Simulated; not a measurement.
# The substitutional impurity Ru_Al in AlN (P6_3mc) at charge +1

One charge state (+1) of a substitutional impurity in AlN (P6_3mc), run in a cell of 72 host atoms with 1 Al taken out and 1 Ru put in.

Program: an electronic-structure code. Level of theory: plane-wave PAW DFT, r2SCAN; relaxation and single points of a defect supercell at fixed charge in a uniform background. Results are calculated unless marked as measured.

### 1. Set-up

The cell holds 72 atoms: 35 Al, 36 N and 1 Ru. Its edges and angles: a = 9.320 Å, b = 9.320 Å, c = 9.956 Å, α = 90.0°, β = 90.0°, γ = 120.0°. It derives from AlN (space group P6_3mc). Nearest the centre at fractional (0.444, 0.556, 0.500): Ru34 at 0.00 Å, N11 at 1.89 Å, N43 at 1.89 Å, N35 at 1.89 Å, N40 at 1.90 Å, Al9 at 3.07 Å, Al13 at 3.07 Å, Al41 at 3.07 Å. The cell carries charge +1.

As a file:

```xyz
72
Lattice="9.3196 0.0000 0.0000 -4.6598 8.0710 0.0000 0.0000 0.0000 9.9565" Properties=species:S:1:pos:R:3 pbc="T T T"
Al    1.5533    0.8968    2.4852
Al    0.0000    1.7936    4.9743
N     1.5533    0.8968    4.3848
N     0.0000    1.7936    1.8957
Al    1.5533    0.8968    7.4634
Al    0.0000    1.7936    9.9525
N     1.5533    0.8968    9.3631
N     0.0000    1.7936    6.8739
Al    0.0000    3.5871    2.4852
Al   -1.5533    4.4839    4.9743
N     0.0000    3.5871    4.3848
N    -1.5533    4.4839    1.8957
Al    0.0000    3.5871    7.4634
Al   -1.5533    4.4839    9.9525
N     0.0000    3.5871    9.3631
N    -1.5533    4.4839    6.8739
Al   -1.5533    6.2774    2.4852
Al   -3.1065    7.1742    4.9743
N    -1.5533    6.2774    4.3848
N    -3.1065    7.1742    1.8957
Al   -1.5533    6.2774    7.4634
Al   -3.1065    7.1742    9.9525
N    -1.5533    6.2774    9.3631
N    -3.1065    7.1742    6.8739
Al    4.6598    0.8968    2.4852
Al    3.1065    1.7936    4.9743
N     4.6598    0.8968    4.3848
N     3.1065    1.7936    1.8957
Al    4.6598    0.8968    7.4634
Al    3.1065    1.7936    9.9525
N     4.6598    0.8968    9.3631
N     3.1065    1.7936    6.8739
Al    3.1065    3.5871    2.4852
Ru    1.5533    4.4839    4.9743
N     3.1065    3.5871    4.3848
N     1.5533    4.4839    1.8957
Al    3.1065    3.5871    7.4634
Al    1.5533    4.4839    9.9525
N     3.1065    3.5871    9.3631
N     1.5533    4.4839    6.8739
Al    1.5533    6.2774    2.4852
Al    0.0000    7.1742    4.9743
N     1.5533    6.2774    4.3848
N     0.0000    7.1742    1.8957
Al    1.5533    6.2774    7.4634
Al    0.0000    7.1742    9.9525
N     1.5533    6.2774    9.3631
N     0.0000    7.1742    6.8739
Al    7.7663    0.8968    2.4852
Al    6.2130    1.7936    4.9743
N     7.7663    0.8968    4.3848
N     6.2130    1.7936    1.8957
Al    7.7663    0.8968    7.4634
Al    6.2130    1.7936    9.9525
N     7.7663    0.8968    9.3631
N     6.2130    1.7936    6.8739
Al    6.2130    3.5871    2.4852
Al    4.6598    4.4839    4.9743
N     6.2130    3.5871    4.3848
N     4.6598    4.4839    1.8957
Al    6.2130    3.5871    7.4634
Al    4.6598    4.4839    9.9525
N     6.2130    3.5871    9.3631
N     4.6598    4.4839    6.8739
Al    4.6598    6.2774    2.4852
Al    3.1065    7.1742    4.9743
N     4.6598    6.2774    4.3848
N     3.1065    7.1742    1.8957
Al    4.6598    6.2774    7.4634
Al    3.1065    7.1742    9.9525
N     4.6598    6.2774    9.3631
N     3.1065    7.1742    6.8739
```

Known beforehand: the electronic dielectric constant, (4.49, 4.49, 4.72), and the static one, (8.15, 8.15, 9.65), computed on the host (DFPT, PBEsol, on the r2SCAN cell), and a cell off the functional's own equilibrium shifts the ionic part.

The cell's shortest repeat is 9.3 Å.

### 2. Geometry, r2SCAN

Random displacements of about 0.05 Å break the site symmetry at the start, so that the relaxation can reach a distorted minimum if there is one. Forces are taken at one point at (¼, ¼, ¼). The cell holds 1 electron fewer than the neutral one, with a uniform background that keeps it neutral on the whole.

Contents of qp1.relax/input.yaml:

```yaml
crystal:
  lattice:
    - [9.31956554, 9.0e-08, 0.0]
    - [-4.65978284, 8.07098046, 0.0]
    - [0.0, 0.0, 9.95647772]
  atoms:
    - { symbol: Al, position: [0.22222222, 0.11111111, 0.24960167] }
    - { symbol: Al, position: [0.11111111, 0.22222222, 0.49960167] }
    - { symbol: "N", position: [0.22222222, 0.11111111, 0.44039833] }
    - { symbol: "N", position: [0.11111111, 0.22222222, 0.19039833] }
    - { symbol: Al, position: [0.22222222, 0.11111111, 0.74960167] }
    - { symbol: Al, position: [0.11111111, 0.22222222, 0.99960167] }
    - { symbol: "N", position: [0.22222222, 0.11111111, 0.94039833] }
    - { symbol: "N", position: [0.11111111, 0.22222222, 0.69039833] }
    - { symbol: Al, position: [0.22222222, 0.44444444, 0.24960167] }
    - { symbol: Al, position: [0.11111111, 0.55555556, 0.49960167] }
    - { symbol: "N", position: [0.22222222, 0.44444444, 0.44039833] }
    - { symbol: "N", position: [0.11111111, 0.55555556, 0.19039833] }
    - { symbol: Al, position: [0.22222222, 0.44444444, 0.74960167] }
    - { symbol: Al, position: [0.11111111, 0.55555556, 0.99960167] }
    - { symbol: "N", position: [0.22222222, 0.44444444, 0.94039833] }
    - { symbol: "N", position: [0.11111111, 0.55555556, 0.69039833] }
    - { symbol: Al, position: [0.22222222, 0.77777778, 0.24960167] }
    - { symbol: Al, position: [0.11111111, 0.88888889, 0.49960167] }
    - { symbol: "N", position: [0.22222222, 0.77777778, 0.44039833] }
    - { symbol: "N", position: [0.11111111, 0.88888889, 0.19039833] }
    - { symbol: Al, position: [0.22222222, 0.77777778, 0.74960167] }
    - { symbol: Al, position: [0.11111111, 0.88888889, 0.99960167] }
    - { symbol: "N", position: [0.22222222, 0.77777778, 0.94039833] }
    - { symbol: "N", position: [0.11111111, 0.88888889, 0.69039833] }
    - { symbol: Al, position: [0.55555556, 0.11111111, 0.24960167] }
    - { symbol: Al, position: [0.44444444, 0.22222222, 0.49960167] }
    - { symbol: "N", position: [0.55555556, 0.11111111, 0.44039833] }
    - { symbol: "N", position: [0.44444444, 0.22222222, 0.19039833] }
    - { symbol: Al, position: [0.55555556, 0.11111111, 0.74960167] }
    - { symbol: Al, position: [0.44444444, 0.22222222, 0.99960167] }
    - { symbol: "N", position: [0.55555556, 0.11111111, 0.94039833] }
    - { symbol: "N", position: [0.44444444, 0.22222222, 0.69039833] }
    - { symbol: Al, position: [0.55555556, 0.44444444, 0.24960167] }
    - { symbol: Ru, position: [0.44444444, 0.55555556, 0.49960167] }
    - { symbol: "N", position: [0.55555556, 0.44444444, 0.44039833] }
    - { symbol: "N", position: [0.44444444, 0.55555556, 0.19039833] }
    - { symbol: Al, position: [0.55555556, 0.44444444, 0.74960167] }
    - { symbol: Al, position: [0.44444444, 0.55555556, 0.99960167] }
    - { symbol: "N", position: [0.55555556, 0.44444444, 0.94039833] }
    - { symbol: "N", position: [0.44444444, 0.55555556, 0.69039833] }
    - { symbol: Al, position: [0.55555556, 0.77777778, 0.24960167] }
    - { symbol: Al, position: [0.44444444, 0.88888889, 0.49960167] }
    - { symbol: "N", position: [0.55555556, 0.77777778, 0.44039833] }
    - { symbol: "N", position: [0.44444444, 0.88888889, 0.19039833] }
    - { symbol: Al, position: [0.55555556, 0.77777778, 0.74960167] }
    - { symbol: Al, position: [0.44444444, 0.88888889, 0.99960167] }
    - { symbol: "N", position: [0.55555556, 0.77777778, 0.94039833] }
    - { symbol: "N", position: [0.44444444, 0.88888889, 0.69039833] }
    - { symbol: Al, position: [0.88888889, 0.11111111, 0.24960167] }
    - { symbol: Al, position: [0.77777778, 0.22222222, 0.49960167] }
    - { symbol: "N", position: [0.88888889, 0.11111111, 0.44039833] }
    - { symbol: "N", position: [0.77777778, 0.22222222, 0.19039833] }
    - { symbol: Al, position: [0.88888889, 0.11111111, 0.74960167] }
    - { symbol: Al, position: [0.77777778, 0.22222222, 0.99960167] }
    - { symbol: "N", position: [0.88888889, 0.11111111, 0.94039833] }
    - { symbol: "N", position: [0.77777778, 0.22222222, 0.69039833] }
    - { symbol: Al, position: [0.88888889, 0.44444444, 0.24960167] }
    - { symbol: Al, position: [0.77777778, 0.55555556, 0.49960167] }
    - { symbol: "N", position: [0.88888889, 0.44444444, 0.44039833] }
    - { symbol: "N", position: [0.77777778, 0.55555556, 0.19039833] }
    - { symbol: Al, position: [0.88888889, 0.44444444, 0.74960167] }
    - { symbol: Al, position: [0.77777778, 0.55555556, 0.99960167] }
    - { symbol: "N", position: [0.88888889, 0.44444444, 0.94039833] }
    - { symbol: "N", position: [0.77777778, 0.55555556, 0.69039833] }
    - { symbol: Al, position: [0.88888889, 0.77777778, 0.24960167] }
    - { symbol: Al, position: [0.77777778, 0.88888889, 0.49960167] }
    - { symbol: "N", position: [0.88888889, 0.77777778, 0.44039833] }
    - { symbol: "N", position: [0.77777778, 0.88888889, 0.19039833] }
    - { symbol: Al, position: [0.88888889, 0.77777778, 0.74960167] }
    - { symbol: Al, position: [0.77777778, 0.88888889, 0.99960167] }
    - { symbol: "N", position: [0.88888889, 0.77777778, 0.94039833] }
    - { symbol: "N", position: [0.77777778, 0.88888889, 0.69039833] }
  host:
    repeats: [3, 3, 2]
    atoms:
      - { symbol: Al, position: [0.66666667, 0.33333333, 0.49920333] }
      - { symbol: Al, position: [0.33333333, 0.66666667, 0.99920333] }
      - { symbol: "N", position: [0.66666667, 0.33333333, 0.88079667] }
      - { symbol: "N", position: [0.33333333, 0.66666667, 0.38079667] }
total_charge: 1
basis:
  ecutwfc: 500
  xc_grid: 2
hamiltonian:
  xc: r2scan
  pseudopotentials: { kind: paw, paw: { folder: soft_1 } }
kpoints:
  mp_grid: { grid: [1, 1, 1], shift: [0.25, 0.25, 0.25] }
scf:
  occupations: { method: fixed }
  max_iter: 80
output:
  forces: true
  charged_corrections:
    epsilon: [4.49, 4.49, 4.72]
    static_epsilon: [8.15, 8.15, 9.65]
    defect_position: [0.444444, 0.555556, 0.499602]
relax:
  f_tol: 0.02
  max_steps: 80
  random_displacement: { amplitude: 0.05, seed: 1508 }
checkpoint:
  write: "../qp1.relax.run"
  compress: false
  write_wavefunctions: true
  write_every: 100000
```

On the command line:

```
$ dft run input.yaml --threads 4 --pin off --max-ram 15073MiB --backend cpu --events-out ev --progress --plain --runs-dir out
```

Numbers of over 12 decimals in the logs are rounded to 6 here.

Output:

```text
[... repeated set-up lines and file paths are left out, and long positions are rounded to six places ...]
Engine: dft, aarch64-unknown-linux-gnu
Pseudopotentials: kind: paw
Pseudopotential: Al, paw, valence charge 3, recommended cutoff 500 eV (meta_gga), soft_1/Al.paw
Pseudopotential: N, paw, valence charge 5, recommended cutoff 500 eV (meta_gga), soft_1/N.paw
Pseudopotential: Ru, paw, valence charge 16, recommended cutoff 500 eV (meta_gga), soft_1/Ru.paw
Functional definition: r2SCAN
  parameter k0 = 0.174
  parameter k1 = 0.065
  parameter a1 = 4.9479
  exchange = r2scan_x(k0 = k0, k1 = k1, a1 = a1)
  correlation = r2scan_c
Crystal: 72 atoms, lattice volume = 748.907 Å³
Basis set: ecut = 500 eV, 18913 PW (Γ), exchange–correlation on 144×144×150 points (8 copies of the dense FFT grid, shifted against one another)
Bands: 222, of which v1, the nominal top of the filled ones, is band 150 counted from 1 (149 counted from 0)
Symmetry: 1 space group operations
k-points: 1
Non-local potential: Al, projectors of the file, l = 0: 2, l = 1: 2, l = 2: 1
Non-local potential: N, projectors of the file, l = 0: 2, l = 1: 2, l = 2: 1
Non-local potential: Ru, projectors of the file, l = 0: 3, l = 1: 2, l = 2: 2, l = 3: 1
PAW form: soft (Blöchl's): semilocal exchange-correlation on the pseudo side does not see the compensation charge
PAW frozen core: Al, regenerated for the run's functional (the file was generated under x = pbe(κ = 0.804, μ = 0.219515), c = pbe(β = 0.066725))
PAW frozen core: N, regenerated for the run's functional (the file was generated under x = pbe(κ = 0.804, μ = 0.219515), c = pbe(β = 0.066725))
PAW frozen core: Ru, regenerated for the run's functional (the file was generated under x = pbe(κ = 0.804, μ = 0.219515), c = pbe(β = 0.066725))
PAW one-centre angular grid: Al, 302 points (default); XC on 160 Gauss nodes
PAW one-centre angular grid: N, 302 points (default); XC on 160 Gauss nodes
PAW one-centre angular grid: Ru, 590 points (default); XC on 160 Gauss nodes
Initial density: superposition of atomic densities (chi_scale 0.1, normalization cell, long waves kept (reshape's long-wave potential 0.06 eV rms))
Initial wavefunctions: pseudopotential atomic-orbital guess
Functional: x = r2scan, c = r2scan; τ floored in thin density (d = 2e-4 eV/Å³)
SCF iter   1: F=—  HF=-38816.231179 eV  |F-HF|=—  |Δ(HF+E_count)|=         —  Δρ=1.40e-1  dr2=1.78e2  dr2_τ=2.02e1  ethr=3.10e-3  ⟨swp⟩=6.0  Hψ=753  notcnv=0  defer=69
preconditioner: auto → Resta (q_TF=auto, 2.342 Å⁻¹)  ε∞=3.4  [insulator: Δε(μ)=1.353 eV  Ē_g=15.024 eV  n_scr=162 (ndim 8)  ℏωp=23.2 eV  f_vac=0.000  ε∞_Penn≈3.4]
SCF iter   2: F=—  HF=-38773.114617 eV  |F-HF|=—  |Δ(HF+E_count)|=    4.31e1  Δρ=5.00e-2  dr2=1.34e1  dr2_τ=4.58e0  ethr=3.10e-3  ⟨swp⟩=4.0  Hψ=538  notcnv=0  defer=69
SCF iter   3: F=—  HF=-38776.839833 eV  |F-HF|=—  |Δ(HF+E_count)|=    3.73e0  Δρ=2.77e-2  dr2=4.54e0  dr2_τ=4.50e-1  ethr=3.10e-3  ⟨swp⟩=3.0  Hψ=384  notcnv=0  defer=70
SCF iter   4: F=—  HF=-38777.235454 eV  |F-HF|=—  |Δ(HF+E_count)|=   3.96e-1  Δρ=1.46e-2  dr2=1.96e0  dr2_τ=3.19e-1  ethr=1.51e-3  ⟨swp⟩=3.0  Hψ=384  notcnv=0  defer=70
SCF iter   5: F=—  HF=-38776.988918 eV  |F-HF|=—  |Δ(HF+E_count)|=   2.47e-1  Δρ=1.90e-3  dr2=1.60e-2  dr2_τ=2.35e-3  ethr=6.53e-4  ⟨swp⟩=3.0  Hψ=384  notcnv=0  defer=70
SCF iter   6: F=—  HF=-38776.991287 eV  |F-HF|=—  |Δ(HF+E_count)|=   2.37e-3  Δρ=5.92e-4  dr2=2.49e-3  dr2_τ=3.23e-4  ethr=5.32e-6  ⟨swp⟩=2.0  Hψ=268  notcnv=0  defer=70
SCF iter   7: F=—  HF=-38776.990922 eV  |F-HF|=—  |Δ(HF+E_count)|=   3.65e-4  Δρ=1.72e-4  dr2=2.41e-4  dr2_τ=2.24e-5  ethr=8.31e-7  ⟨swp⟩=2.0  Hψ=301  notcnv=0  defer=70
SCF iter   8: F=—  HF=-38776.990903 eV  |F-HF|=—  |Δ(HF+E_count)|=   1.85e-5  Δρ=5.08e-5  dr2=1.88e-5  dr2_τ=2.83e-6  ethr=8.03e-8  ⟨swp⟩=2.0  Hψ=361  notcnv=0  defer=70
SCF iter   9: F=-38776.990899 eV  HF=-38776.990901 eV  |F-HF|=2.24e-6  |Δ(HF+E_count)|=   2.01e-6  Δρ=2.23e-5  dr2=3.95e-6  dr2_τ=4.31e-7  ethr=3.33e-9  ⟨swp⟩=4.0  Hψ=606  notcnv=0
SCF 1 converged in 9 iterations: F = -38776.990899 eV  dr2 = 3.95e-6
  greatest PAW one-centre occupation: 1.000 electrons in one spin orbital (limit 2), on the Ru atom at site 33 (counted from 0), in its partial waves of l = 0
relax step   1: F+E_penalty+E_count = -38776.99089880 eV  Δ(F+E_penalty+E_count) = +0.000e0 eV  max|allowed force component| = 2.153e0 eV/Å  Δτ_max = 0.0000 Å  (9 SCF iters, dr2 threshold 1.00e-5 eV, accepted)
[... the SCF cycles and remarks between the steps are left out from here to the last step ...]
relax step   2: F+E_penalty+E_count = -38778.87179285 eV  Δ(F+E_penalty+E_count) = -1.881e0 eV  max|allowed force component| = 1.155e0 eV/Å  Δτ_max = 0.0916 Å  (6 SCF iters, dr2 threshold 1.00e-4 eV, accepted)
relax step   3: F+E_penalty+E_count = -38779.42079560 eV  Δ(F+E_penalty+E_count) = -5.490e-1 eV  max|allowed force component| = 6.010e-1 eV/Å  Δτ_max = 0.2000 Å  (7 SCF iters, dr2 threshold 8.33e-5 eV, accepted)
relax step   4: F+E_penalty+E_count = -38779.50310342 eV  Δ(F+E_penalty+E_count) = -8.231e-2 eV  max|allowed force component| = 7.730e-2 eV/Å  Δτ_max = 0.0871 Å  (6 SCF iters, dr2 threshold 9.79e-5 eV, accepted)
relax step   5: F+E_penalty+E_count = -38779.50543194 eV  Δ(F+E_penalty+E_count) = -2.329e-3 eV  max|allowed force component| = 3.743e-2 eV/Å  Δτ_max = 0.0086 Å  (7 SCF iters, accepted)
SCF iter   1: F=—  HF=-38779.505765 eV  |F-HF|=—  |Δ(HF+E_count)|=         —  Δρ=2.42e-4  dr2=1.36e-4  dr2_τ=7.75e-4  ethr=3.86e-7  ⟨swp⟩=5.0  Hψ=434  notcnv=0  defer=70
SCF iter   2: F=—  HF=-38779.506091 eV  |F-HF|=—  |Δ(HF+E_count)|=   3.25e-4  Δρ=1.33e-4  dr2=3.74e-5  dr2_τ=4.59e-6  ethr=4.52e-8  ⟨swp⟩=2.0  Hψ=380  notcnv=0  defer=67
SCF iter   3: F=—  HF=-38779.505558 eV  |F-HF|=—  |Δ(HF+E_count)|=   5.33e-4  Δρ=4.23e-5  dr2=1.33e-5  dr2_τ=2.24e-6  ethr=1.25e-8  ⟨swp⟩=2.0  Hψ=306  notcnv=0  defer=66
SCF iter   4: F=—  HF=-38779.505557 eV  |F-HF|=—  |Δ(HF+E_count)|=   1.22e-6  Δρ=1.41e-5  dr2=1.33e-6  dr2_τ=2.07e-7  ethr=4.44e-9  ⟨swp⟩=2.0  Hψ=306  notcnv=0  defer=66
SCF iter   5: F=—  HF=-38779.505556 eV  |F-HF|=—  |Δ(HF+E_count)|=   4.37e-8  Δρ=5.48e-6  dr2=1.58e-7  dr2_τ=2.27e-8  ethr=4.42e-10  ⟨swp⟩=2.0  Hψ=306  notcnv=0  defer=66
SCF iter   6: F=-38779.505556 eV  HF=-38779.505556 eV  |F-HF|=6.91e-10  |Δ(HF+E_count)|=   3.17e-8  Δρ=1.88e-6  dr2=2.06e-8  dr2_τ=3.75e-9  ethr=3.33e-11  ⟨swp⟩=4.0  Hψ=606  notcnv=0
SCF 6 converged in 6 iterations: F = -38779.505556 eV  dr2 = 2.06e-8
relax step   6: F+E_penalty+E_count = -38779.50555649 eV  Δ(F+E_penalty+E_count) = -1.246e-4 eV  max|allowed force component| = 1.210e-2 eV/Å  Δτ_max = 0.0026 Å  (6 SCF iters, accepted)
NSCF: frozen V_eff on 1 k-points
the band table was solved once a step of the walk had ended and its energy, with any forces and stress, was formed, with the checks that follow a solve (1184 applications of the Hamiltonian). They found nothing against the state; [...]
iter 1 solved again at ethr=6.88e-12 eV; its pass at ethr=3.10e-3 eV (dr2=2.06e-8 eV) is discarded
SCF iter   1: F=—  HF=-38779.505556 eV  |F-HF|=—  |Δ(HF+E_count)|=         —  Δρ=1.88e-6  dr2=2.06e-8  dr2_τ=3.75e-9  ethr=6.88e-12  ⟨swp⟩=1.0  Hψ=619  notcnv=0
SCF iter   2: F=-38779.505556 eV  HF=-38779.505556 eV  |F-HF|=2.47e-9  |Δ(HF+E_count)|=   4.42e-9  Δρ=1.03e-6  dr2=5.88e-9  dr2_τ=6.61e-10  ethr=6.88e-12  ⟨swp⟩=3.0  Hψ=525  notcnv=0
SCF 7 converged in 2 iterations: F = -38779.505556 eV  dr2 = 5.88e-9
NSCF: frozen V_eff on 1 k-points
the band table was solved once a step of the walk had ended and its energy, with any forces and stress, was formed, with the checks that follow a solve (792 applications of the Hamiltonian). They found nothing against the state; [...]
SCF converged after 2 iterations
Free energy (F): -38779.505556 eV
Harris-Foulkes:  -38779.505556 eV  (|F-HF|=2.47e-9)
Internal energy: -38779.505556 eV  (E = F + TS)
E sigma→0 (E₀):  -38779.505556 eV
Fermi energy:    8.422313 eV
--- Per-component energies (eV) ---
  E_band       = 154.365446
  E_kinetic    = 6098.906647
  E_local      = -10548.741513  (includes V_loc(G=0)·N_el)
  E_nonlocal   = 1976.395303
  E_hartree    = 3998.861815
  E_xc         = -3583.220135
  E_vxc        = -4434.292346  (∫ρ·V_xc dr)
  E_paw        = -24823.830777  (= ΣΔE_a)
  E_vpaw       = -1176.618234  (= ΣTr[D̂ρ^β])
  E_aug_tail   = 0.001060  (compensation charges beyond the density's cutoff)
  E_vtau       = 240.989705  (kinetic-family band-sum trace: ∫τ·v_τ [+ j·A + Jᵃ·Aᵃ] dr)
  E_ewald      = -11894.398888
  E_core_change = -3.479069  (= ΣΔE_core)
  E_smearing   = -0.000000  (= −TS)
  E_closure    = -0.000000  (closes the sum)
  E_deformation_potential = 17.466568  (in the stress; not in F)
  Σ components = -38779.505556   (vs F -38779.505556, Δ=0.00e0)
--- Forces (eV/Å), atoms counted from 1 ---
  atom   1  Al    -0.00044057     0.00121150     0.00045360
  atom   2  Al    -0.00106599     0.00088614     0.00138936
  [... 6 atoms left out ...]
  atom   9  Al    -0.00133566    -0.00046859     0.00466404
  [... 1 atom left out ...]
  atom  11  N     -0.00654488    -0.00072576     0.00027613
  [... 1 atom left out ...]
  atom  13  Al     0.00110207    -0.00063628    -0.00006814
  [... 20 atoms left out ...]
  atom  34  Ru     0.01154320     0.00133010    -0.01111967
  atom  35  N     -0.01207034     0.00514190    -0.00070406
  [... 1 atom left out ...]
  atom  37  Al     0.00169748    -0.00008520     0.00124599
  [... 2 atoms left out ...]
  atom  40  N     -0.00375633    -0.00042691     0.00593488
  atom  41  Al    -0.00032648     0.00299427     0.00192137
  [... 1 atom left out ...]
  atom  43  N     -0.00260341    -0.00427264     0.00087530
  [... 1 atom left out ...]
  atom  45  Al    -0.00080178     0.00161272     0.00066879
  [... 27 atoms left out ...]
  max |Σ_I F_I| component: 2.90e-2 eV/Å
--- Charged-cell corrections in eV (Makov–Payne, q = +1.000 e, ε = [8.150, 8.150, 9.650]) ---
  F (periodic)     = -38779.505556  (uncorrected; the corrections below are reported, never added to it)
  E_corr1          = +0.262777  (monopole, q²α_M/2ε̄L, of the cell on which ε is isotropic)
  F Makov-Payne    = -38779.242779  (F + E_corr1; no measured alignment; for a localised charge, not one spread in a band: unchecked)
  no potential alignment in this run, which stands beside a crystal: run the host's input off dft write-host-input, and read the two finished runs by dft place-levels (neither reads a slab, a wire or a sheet, whose cell leaves a vacuum)
--- Band table (eV) ---
  k-point 0: bands = ["-66.6645", "-36.1182", "-36.0941", "-35.6348", [... 214 left out ...] "18.0123", "18.0485", "18.0903", "18.1600"]
--- Relaxed structure (6 steps of the walk, 6 accepted, 0 SCFs on fresh bases) ---
  F+E_penalty+E_count = -38779.50555649 eV   max|allowed force component| = 1.210e-2 eV/Å
  atoms:
    - { symbol: Al, position: [0.222465, 0.111584, 0.249711] }
    - { symbol: Al, position: [0.107661, 0.217817, 0.502343] }
    [... 6 atoms left out ...]
    - { symbol: Al, position: [0.218668, 0.443289, 0.245378] }
    [... 1 atom left out ...]
    - { symbol: N, position: [0.211828, 0.440175, 0.438096] }
    [... 1 atom left out ...]
    - { symbol: Al, position: [0.220935, 0.444277, 0.750638] }
    [... 20 atoms left out ...]
    - { symbol: Ru, position: [0.445548, 0.555374, 0.485058] }
    - { symbol: N, position: [0.561809, 0.439051, 0.437767] }
    [... 1 atom left out ...]
    - { symbol: Al, position: [0.556752, 0.444220, 0.750742] }
    [... 2 atoms left out ...]
    - { symbol: N, position: [0.445028, 0.556032, 0.690297] }
    - { symbol: Al, position: [0.557685, 0.782296, 0.245444] }
    [... 1 atom left out ...]
    - { symbol: N, position: [0.560908, 0.789238, 0.438160] }
    [... 1 atom left out ...]
    - { symbol: Al, position: [0.556731, 0.780071, 0.750626] }
    [... 27 atoms left out ...]
```

The job ended after 97 s (4 threads of Arm Neoverse V1, shared host; peak memory 1.7 GiB).

(Continued in part 2 of 2.)

[Logs are printed without paths, hosts, clocks, repeated set-up lines and the standing remarks that a program may print on its own settings, such as how far it seeks lower states.]

[Hosts, paths, dates, database ids (printed as entryN), source tags and the programs' standing remarks are cut or masked in the printed files.]

[A defect's name tells the site on which it was built; relaxed atoms can leave that site.]

[For some hosts the program warned that the k-mesh of the response run may be too coarse for force constants and the static dielectric constant; such warnings are not shown here.]
